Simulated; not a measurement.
**hcp Co(0001) / hcp Ru(0001) interface: transmission and 2AR**

How much resistance does one hcp Co(0001) / hcp Ru(0001) interface add to a current across the layers? Experiment: current-perpendicular-to-plane resistances of sputtered multilayers at 4.2 K give 2AR* = 1 fΩ m² and a spin-asymmetry γ = -0.2 (J. Bass, CPP magnetoresistance of magnetic multilayers: a critical review, arXiv:1511.07387 (2015), Table 13). Those interfaces are textured, rough and intermixed over some layers.

Calculated with an electronic-structure code; plane-wave DFT, PBE, PAW files, collinear spin; ballistic transport by layer matching (Landauer), zero bias, in the first sound run; inputs show where later runs differ.

Most raw output is cut from this account.

## (1) The starting structure

The cell holds 24 atoms: 12 Co and 12 Ru. Its edges and angles: a = 2.606 Å, b = 2.606 Å, c = 50.390 Å, α = 90.0°, β = 90.0°, γ = 120.0°. It derives from Co and Ru. Regions: Co, 12 atoms (12 Co); Ru, 12 atoms (12 Ru). The structure's axis is c.

## (2) Transmission: PBE

Both metals share one in-plane lattice, the mean of the two, each at its own atomic volume. The two leads are named in the middle of each metal, so that only one of the cell's two interfaces is crossed. The mesh across the current, 54×54, is finer than the density's, because channels open and close sharply across the zone. Energies from -0.27 to 0.27 eV in steps of 0.036 eV cover the slope of the Fermi function at 300 K, so the program can form a conductance.

The input, input.yaml:

```yaml
crystal:
  lattice:
    - [2.6056, 0.0, 0.0]
    - [-1.3028, 2.2565157921, 0.0]
    - [0.0, 0.0, 50.3903564422]
  atoms:
    - { symbol: Co, position: [0.0, 0.0, 0.019845067], spin: 2.0 }
    - { symbol: Co, position: [0.3333333333, 0.6666666667, 0.0573605206], spin: 2.0 }
    - { symbol: Co, position: [0.0, 0.0, 0.0948759741], spin: 2.0 }
    - { symbol: Co, position: [0.3333333333, 0.6666666667, 0.1323914277], spin: 2.0 }
    - { symbol: Co, position: [0.0, 0.0, 0.1699068813], spin: 2.0 }
    - { symbol: Co, position: [0.3333333333, 0.6666666667, 0.2074223348], spin: 2.0 }
    - { symbol: Co, position: [0.0, 0.0, 0.2449377884], spin: 2.0 }
    - { symbol: Co, position: [0.3333333333, 0.6666666667, 0.282453242], spin: 2.0 }
    - { symbol: Co, position: [0.0, 0.0, 0.3199686956], spin: 2.0 }
    - { symbol: Co, position: [0.3333333333, 0.6666666667, 0.3574841491], spin: 2.0 }
    - { symbol: Co, position: [0.0, 0.0, 0.3949996027], spin: 2.0 }
    - { symbol: Co, position: [0.3333333333, 0.6666666667, 0.4325150563], spin: 2.0 }
    - { symbol: Ru, position: [0.0, 0.0, 0.4741817229] }
    - { symbol: Ru, position: [0.3333333333, 0.6666666667, 0.5199996027] }
    - { symbol: Ru, position: [0.0, 0.0, 0.5658174825] }
    - { symbol: Ru, position: [0.3333333333, 0.6666666667, 0.6116353622] }
    - { symbol: Ru, position: [0.0, 0.0, 0.657453242] }
    - { symbol: Ru, position: [0.3333333333, 0.6666666667, 0.7032711217] }
    - { symbol: Ru, position: [0.0, 0.0, 0.7490890015] }
    - { symbol: Ru, position: [0.3333333333, 0.6666666667, 0.7949068813] }
    - { symbol: Ru, position: [0.0, 0.0, 0.840724761] }
    - { symbol: Ru, position: [0.3333333333, 0.6666666667, 0.8865426408] }
    - { symbol: Ru, position: [0.0, 0.0, 0.9323605206] }
    - { symbol: Ru, position: [0.3333333333, 0.6666666667, 0.9781784003] }
magnetization:
  spin_polarized: true
kpoints:
  mp_grid: { grid: [16, 16, 1] }
hamiltonian:
  xc: pbe
scf:
  occupations: { method: fermi_dirac, width: 0.1 }
output:
  transmission:
    leads: [[5, 7], [17, 19]]
    kmesh: [54, 54]
    e_range: [-0.27, 0.27]
    de: 0.036
  write_potential: true
  write_density: true
  volumetric_format: npy
  elf: true
```

Started as:

```console
$ dft run input.yaml --threads 4 --pin off --max-ram 15360MiB --backend cpu --events-out ev --progress --plain --runs-dir out
```

Elapsed: 15 min, on 4 threads of Arm Neoverse V1, shared host; peak memory 3.8 GiB.

This step gave:

```yaml
free_energy: -132055.2791 eV
energy_at_zero_smearing: -132054.8706 eV
fermi_energy: 21.12 eV
magnetization: 18.89 μB
absolute_magnetization: 21.16 μB
cell_area: 5.880 Å²
step_of_the_lead_s_potential: 5.3 meV
ballistic_conductance_of_the_lead: 1.28e15 S/m²
estimated_errors_of_the_lead_s_conductance: 0, 1, 0.6 % (band edges, k-mesh, distance from neutral)
lead_conductance_per_cell: 0.9715 G₀
step_of_the_upper_lead_s_potential: 2.6 meV
ballistic_conductance_of_the_upper_lead: 1.71e15 S/m²
conductance_of_the_junction: 7.53e14 S/m²
junction_conductance_per_cell: 0.5711 G₀
estimated_errors_of_the_junction_s_conductance: 0.3, 0.3, 2.3, 9.7, 0.2 % (energy step, band edges, k-mesh, leads' steps, distance from neutral)
area_resistance_that_the_stack_adds_contact_term_taken_off_spin_by_spin: 0.5525 fΩ m²
```

Per spin. Table of transmission, zone mean by energy, zero at the Fermi level:

```tsv
energy (eV)	T up	T down
-0.270	0.317	0.636
-0.234	0.310	0.710
-0.198	0.304	0.756
-0.162	0.297	0.792
-0.126	0.306	0.806
-0.090	0.311	0.806
-0.054	0.306	0.827
-0.018	0.316	0.825
0.018	0.328	0.833
0.054	0.320	0.793
0.090	0.318	0.791
0.126	0.326	0.817
0.162	0.375	0.835
0.198	0.426	0.905
0.234	0.459	0.914
0.270	0.484	0.955
```

Per spin. Table of open channels, zone mean by energy, zero at the Fermi level:

```tsv
energy (eV)	lead up	upper lead up	lead down	upper lead down
-0.270	0.585	1.53	1.14	1.53
-0.234	0.585	1.46	1.33	1.46
-0.198	0.581	1.42	1.40	1.43
-0.162	0.597	1.38	1.44	1.38
-0.126	0.618	1.36	1.39	1.37
-0.090	0.630	1.31	1.34	1.30
-0.054	0.638	1.29	1.36	1.30
-0.018	0.634	1.30	1.31	1.30
0.018	0.642	1.32	1.30	1.32
0.054	0.651	1.24	1.25	1.24
0.090	0.653	1.21	1.26	1.21
0.126	0.661	1.29	1.28	1.29
0.162	0.681	1.45	1.24	1.44
0.198	0.690	1.58	1.27	1.57
0.234	0.681	1.64	1.25	1.64
0.270	0.704	1.65	1.25	1.65
```

Transmission over k1 and k2. At -0.0180 eV from the Fermi level (the log's summary may quote the solved energy on the other side of it), spin up.

Ten even steps from '0' (0.00) to '9' (1.18), each cell a mean:
```
001210000000012000000000000000
039873000002379830000000000000
028852000000024784000000000000
014312000000001133210000000000
000000665444457610000000000000
000000488887788861000000000000
000000388777777786200000000000
000000387777667777740000100000
013000387776655667775100310000
037410487776543456777730237200
029721788776541235677886407840
004861157877653224667788213790
000152002777765545667787001350
000002000057777666677777000030
000000000003777777777787000000
000000000000168877777887000000
000000000000016888888888200000
000000000002221531111123312220
000000000000253110000000203530
000000000000048753100000338880
000000000000002675210000326860
000000000000000000000000000000
```
Columns: k1 (b1) from -0.5 to 0.481; rows upwards: k2 (b2) from -0.5 to 0.481.

Open channels over k1 and k2. At -0.0180 eV from the Fermi level (the log's summary may quote the solved energy on the other side of it), spin up.

Values, 12 rows by 16 columns, each cell a mean:
```
0.12 0.91 0.57 0.56 0.56 0.56 0.56 0.75 0.53 0.00 0.00 0.00 0.00 0.00 0.00 0.00
0.15 1.06 1.00 1.00 1.00 1.00 1.00 1.00 1.05 0.58 0.02 0.00 0.00 0.00 0.00 0.00
0.11 1.00 1.00 1.00 1.00 1.00 1.00 1.00 1.00 1.00 0.78 0.12 0.00 0.00 0.00 0.00
0.11 1.00 1.00 1.00 1.00 1.00 1.00 1.00 1.00 1.00 1.00 0.92 0.30 0.00 0.00 0.00
0.11 1.00 1.00 1.00 1.00 1.00 1.00 1.00 1.00 1.00 1.00 1.00 1.00 0.54 0.02 0.00
0.21 1.23 1.00 1.00 1.00 1.00 1.00 1.00 1.00 1.00 1.00 1.00 1.00 1.00 0.98 0.23
0.00 0.53 0.96 1.00 1.00 1.00 1.00 1.00 1.00 1.00 1.00 1.00 1.00 1.00 1.00 0.60
0.00 0.00 0.15 0.82 1.00 1.00 1.00 1.00 1.00 1.00 1.00 1.00 1.00 1.00 1.00 0.41
0.00 0.00 0.00 0.03 0.59 1.00 1.00 1.00 1.00 1.00 1.00 1.00 1.00 1.00 1.00 0.41
0.00 0.00 0.00 0.00 0.00 0.35 0.95 1.00 1.00 1.00 1.00 1.00 1.00 1.00 1.00 0.41
0.00 0.00 0.00 0.00 0.00 0.00 0.15 0.97 1.03 1.00 1.00 1.00 1.00 1.00 1.02 0.58
0.00 0.00 0.00 0.00 0.00 0.00 0.00 0.07 0.59 0.37 0.33 0.33 0.33 0.33 0.53 0.27
```
Columns: k1 (b1) from -0.5 to 0.481; rows upwards: k2 (b2) from -0.5 to 0.481.

Transmission over k1 and k2. At -0.0180 eV from the Fermi level (the log's summary may quote the solved energy on the other side of it), spin down.

Ten even steps from '0' (0.00) to '9' (2.64), each cell a mean:
```
998433000023369997333310233358
699633000001347996333333333334
335433000000023443333333333333
333333000000001333333333333333
000000212222222100000012333330
000000120013211110000000233330
100000211333333212100000133333
320000223333444332320000133333
332000223336777643332000233333
864310212336766675331210234699
998432210335766767633111234899
999733011133676666743302023589
666433001223357777753313001334
333333000023334566643334000023
333333000001223333333313000001
033333000000020133333103000000
013333200000002111331121000000
123333332111112210000001111111
333333333333333320000000233333
333333333333357542000000234664
843333323333499973310000234899
995333000233499995332000133599
```
Columns: k1 (b1) from -0.5 to 0.481; rows upwards: k2 (b2) from -0.5 to 0.481.

Spin density in the ca plane at fractional y = 0.667, with atoms of Co and Ru within 0.2 Å of it.

Ten even steps from '0' (0.0 e/Å³) to '9' (3.9 e/Å³), each cell a mean:
```
00000000000000000000000000000000000000000000
00000000000000000000000000000000000000000000
00000000000000000000000000000000000000000000
00000000110000000001000000000000000000000000
00000001791000000039300000000000000000000000
00000001792000000039400000000000000000000000
00000000220000000012100000000000000000000000
00000000000000000000000000000000000000000000
```
Columns run along c (16.0 Å, from fractional 0.29 to 0.61 of the cell), rows up along a (2.6 Å). Atoms in or near the plane, at fractional coordinates: Co at (0.36, 0.33), Co at (0.43, 0.33), Ru at (0.52, 0.33), Ru at (0.61, 0.33).

Electrostatic potential energy in the ca plane at fractional y = 0.667, with atoms of Co and Ru within 0.2 Å of it. With pseudopotentials it is smooth inside the atoms' cores, unlike the true potential.

Values in eV, 5 rows by 16 columns, each cell a mean:
```
 19   2  20  20  15   5  21  21   9  -5  20  17  20  -4   9  19
 18  11  17   8  17  12  14  11  14   6  18  -2  18   6  14  10
 10  21   3 -30  17  21  -9 -20  19  19   6 -49   5  19  20 -20
  8  21  -1 -36  16  21 -14 -27  20  20   3 -54   1  20  20 -26
 16  14  13  -4  18  15   8   2  16  10  15 -20  15  11  16   1
```
Columns run along c (16.0 Å, from fractional 0.29 to 0.61 of the cell; values clipped at the 3rd and 97th percentile), rows up along a (2.6 Å). Atoms in or near the plane, at fractional coordinates: Co at (0.36, 0.33), Co at (0.43, 0.33), Ru at (0.52, 0.33), Ru at (0.61, 0.33).

Valence density in the ca plane at fractional y = 0.667, with atoms of Co and Ru within 0.2 Å of it. It is the smooth field of the valence electrons, not physical close to the nuclei.

Ten steps, logarithmic in the rise over the least value, from '0' (0 e/Å³) to '9' (34 e/Å³), each cell a mean:
```
00122100000002210000000134210001100023320001
00122100000002210000000133200001100023320001
00011001221001110012100122100123310012210013
20000003563100000156520011000256530001100135
41000015996100000389830000000467641000000146
41000015996100000389830000000467641000000146
20000003674100000257520011000256531001100135
00011001221001110022200122100123310012210013
```
Columns run along c (16.0 Å, from fractional 0.29 to 0.61 of the cell), rows up along a (2.6 Å). Atoms in or near the plane, at fractional coordinates: Co at (0.36, 0.33), Co at (0.43, 0.33), Ru at (0.52, 0.33), Ru at (0.61, 0.33).

The larger of the two leads' potential steps is 5.3 meV from period to period, small in itself. The program estimates the junction's conductance to 2.3 % from the k-mesh, 0.2 % from the leads' distance from neutral and 9.7 % from their steps.

## (3) Resistance: PBE

This step: plane-wave DFT, PBE, PAW files, collinear spin; ballistic transport by layer matching (Landauer), zero bias; specific resistance of one interface, 1/T less the mean of the leads' 1/N.

Numbers from this step:

| Property | Result |
| --- | --- |
| area resistance | 0.5556 fΩ m² |
| T over the leads' mean channel count | 0.5027 |
| spin asymmetry γ | -0.6309 (R down - R up) / (R down + R up) |
| twice the interface resistance (2AR, or 2AR* for magnets) | 1.846 fΩ m² |

2AR*, the mean of the two spins' resistances, is 1.85 fΩ m² here, against 1 measured.

By hand, with means over the energies near the Fermi level: RA per spin = A (h/e²)(1/T − ½[1/N₁ + 1/N₂]); spin up: 5.880×10⁻²⁰ m² × 25 813 Ω × (1/0.3173 − ½[1/0.6413 + 1/1.288]) = 3.01 fΩ m²; spin down: 5.880×10⁻²⁰ m² × 25 813 Ω × (1/0.8195 − ½[1/1.305 + 1/1.288]) = 0.681 fΩ m². The spins conduct in parallel, so 1/RA = 1/3.01 + 1/0.681 and RA = 0.556 fΩ m²; γ = (0.681 − 3.01)/(0.681 + 3.01) = -0.63, and 2AR* = (3.01 + 0.681)/2 = 1.85 fΩ m².

## (4) Transmission: PBE, coarse mesh, least span asked of the mesh across the current 40 Å

The same cell on a mesh a third as fine shows what a quick run would give. To save time only the energies from -0.06 to 0.06 eV are solved. The mesh is 18×18 and the cutoff, the files' own for this level, 420 eV.

This step: plane-wave DFT, PBE, PAW files, collinear spin; ballistic transport by layer matching (Landauer), zero bias.

input.yaml, as its differences from that of step 2:

```diff
@@ -41,5 +41,5 @@
     leads: [[5, 7], [17, 19]]
-    kmesh: [54, 54]
-    e_range: [-0.27, 0.27]
-    de: 0.036
+    kmesh: [18, 18]
+    e_range: [-0.06, 0.06]
+    de: 0.04
   write_potential: true
@@ -47,2 +47 @@
   volumetric_format: npy
-  elf: true
```

Run time: 4.5 min. Hardware: 4 threads; peak memory 3.8 GiB; 18 min of CPU time.

The run finished; it serves as a test, and its numbers are not taken as the result.

## (5) Resistance: PBE, coarse mesh

This step: plane-wave DFT, PBE, PAW files, collinear spin; ballistic transport by layer matching (Landauer), zero bias; specific resistance of one interface, 1/T less the mean of the leads' 1/N.

This step gave:

* area resistance: 0.5281 fΩ m²
* T over the leads' mean channel count: 0.5044
* spin asymmetry γ: -0.6528 (R down - R up) / (R down + R up)
* twice the interface resistance (2AR, or 2AR* for magnets): 1.841 fΩ m²

2AR*, the mean of the two spins' resistances, is 1.84 fΩ m² here, against 1.85 in the first run; 50.4 % of the two leads' mean channel count pass, 50.3 % before.

## (6) Transmission: LDA

The functional changes to LDA at the same atoms, which shifts d bands against the Fermi level. To save time only the energies from -0.06 to 0.06 eV are solved. The mesh is 54×54 and the cutoff, the files' own for this level, 420 eV.

This step: plane-wave DFT, LDA, PAW files, collinear spin; ballistic transport by layer matching (Landauer), zero bias.

input.yaml, as its differences from that of step 4:

```diff
@@ -35,3 +35,3 @@
 hamiltonian:
-  xc: pbe
+  xc: lda
 scf:
@@ -41,3 +41,3 @@
     leads: [[5, 7], [17, 19]]
-    kmesh: [18, 18]
+    kmesh: [54, 54]
     e_range: [-0.06, 0.06]
```

The job ended after 5.8 min (4 threads; peak memory 3.8 GiB; 22 min of CPU time).

This step gave:

* free energy: -129848.9425 eV
* energy at zero smearing: -129848.5213 eV
* Fermi energy: 20.74 eV
* magnetization: 18.14 μB
* absolute magnetization: 19.71 μB
* step of the lead's potential: 5.5 meV
* step of the upper lead's potential: 2.7 meV

Per spin. The transmission, zone mean by energy, zero at the Fermi level:

```tsv
energy (eV)	T up	T down
-0.0600	0.292	0.862
-0.0200	0.307	0.883
0.0200	0.323	0.871
0.0600	0.323	0.866
```

Nearest the Fermi level spin up passes 0.307 of 0.626 channels of the lower lead and spin down 0.883 of 1.33.

Between step 2 and this run (LDA) the value for the absolute magnetization moves from 21.2 μB to 19.7 μB (-7 %).

## (7) Resistance: LDA

This step: plane-wave DFT, LDA, PAW files, collinear spin; ballistic transport by layer matching (Landauer), zero bias; specific resistance of one interface, 1/T less the mean of the leads' 1/N.

Numbers from this step:

```
area resistance                                           : 0.4893 fΩ m²
T over the leads' mean channel count                      : 0.5222
spin asymmetry γ                                          : -0.6814 (R down - R up) / (R down + R up)
twice the interface resistance (2AR, or 2AR* for magnets) : 1.827 fΩ m²
```

2AR*, the mean of the two spins' resistances, is 1.83 fΩ m² here, against 1.85 in the first run; 52.2 % of the two leads' mean channel count pass, 50.3 % before.

## (8) Transmission: r2SCAN, cutoff 500 eV

The same with r2SCAN, the dearer rung. To save time only the energies from -0.06 to 0.06 eV are solved. The mesh is 54×54 and the cutoff, the files' own for this level, 500 eV.

This step: plane-wave DFT, r2SCAN, PAW files, collinear spin; ballistic transport by layer matching (Landauer), zero bias.

input.yaml, as its differences from that of step 6:

```diff
@@ -35,3 +35,3 @@
 hamiltonian:
-  xc: lda
+  xc: r2scan
 scf:
```

Total energies of two functionals don't compare. The cutoff isn't typed and follows the default for these files.

The job ended after 11 min (4 threads; peak memory 5.2 GiB; 41 min of CPU time).

Numbers from this step:

```yaml
free_energy: -132263.7368 eV
energy_at_zero_smearing: -132263.3511 eV
fermi_energy: 21.08 eV
magnetization: 21.16 μB
absolute_magnetization: 25.46 μB
step_of_the_lead_s_potential: 5.9 meV
step_of_the_upper_lead_s_potential: 5.7 meV
```

Per spin. The transmission, zone mean by energy, zero at the Fermi level:

```tsv
energy (eV)	T up	T down
-0.0600	0.335	0.639
-0.0200	0.354	0.658
0.0200	0.363	0.662
0.0600	0.356	0.647
```

Nearest the Fermi level spin up passes 0.354 of 0.739 channels of the lower lead and spin down 0.658 of 1.42.

Between step 2 and this run (r2SCAN and cutoff 500 eV) the value for the absolute magnetization moves from 21.2 μB to 25.5 μB (+20 %).

## (9) Resistance: r2SCAN

This step: plane-wave DFT, r2SCAN, PAW files, collinear spin; ballistic transport by layer matching (Landauer), zero bias; specific resistance of one interface, 1/T less the mean of the leads' 1/N.

This step gave:

| Item | Value |
| --- | --- |
| area resistance | 0.8251 fΩ m² |
| T over the leads' mean channel count | 0.4280 |
| spin asymmetry γ | -0.3893 (R down - R up) / (R down + R up) |
| twice the interface resistance (2AR, or 2AR* for magnets) | 1.945 fΩ m² |

2AR*, the mean of the two spins' resistances, is 1.94 fΩ m² here, against 1.85 in the first run; 42.8 % of the two leads' mean channel count pass, 50.3 % before.

(Part 1 of 2 ends here.)

[Logs are printed without paths, hosts, clocks, repeated set-up lines and the standing remarks that a program may print on its own settings, such as how far it seeks lower states.]

[Hosts, paths, dates, database ids (printed as entryN), source tags and the programs' standing remarks are cut or masked in the printed files.]
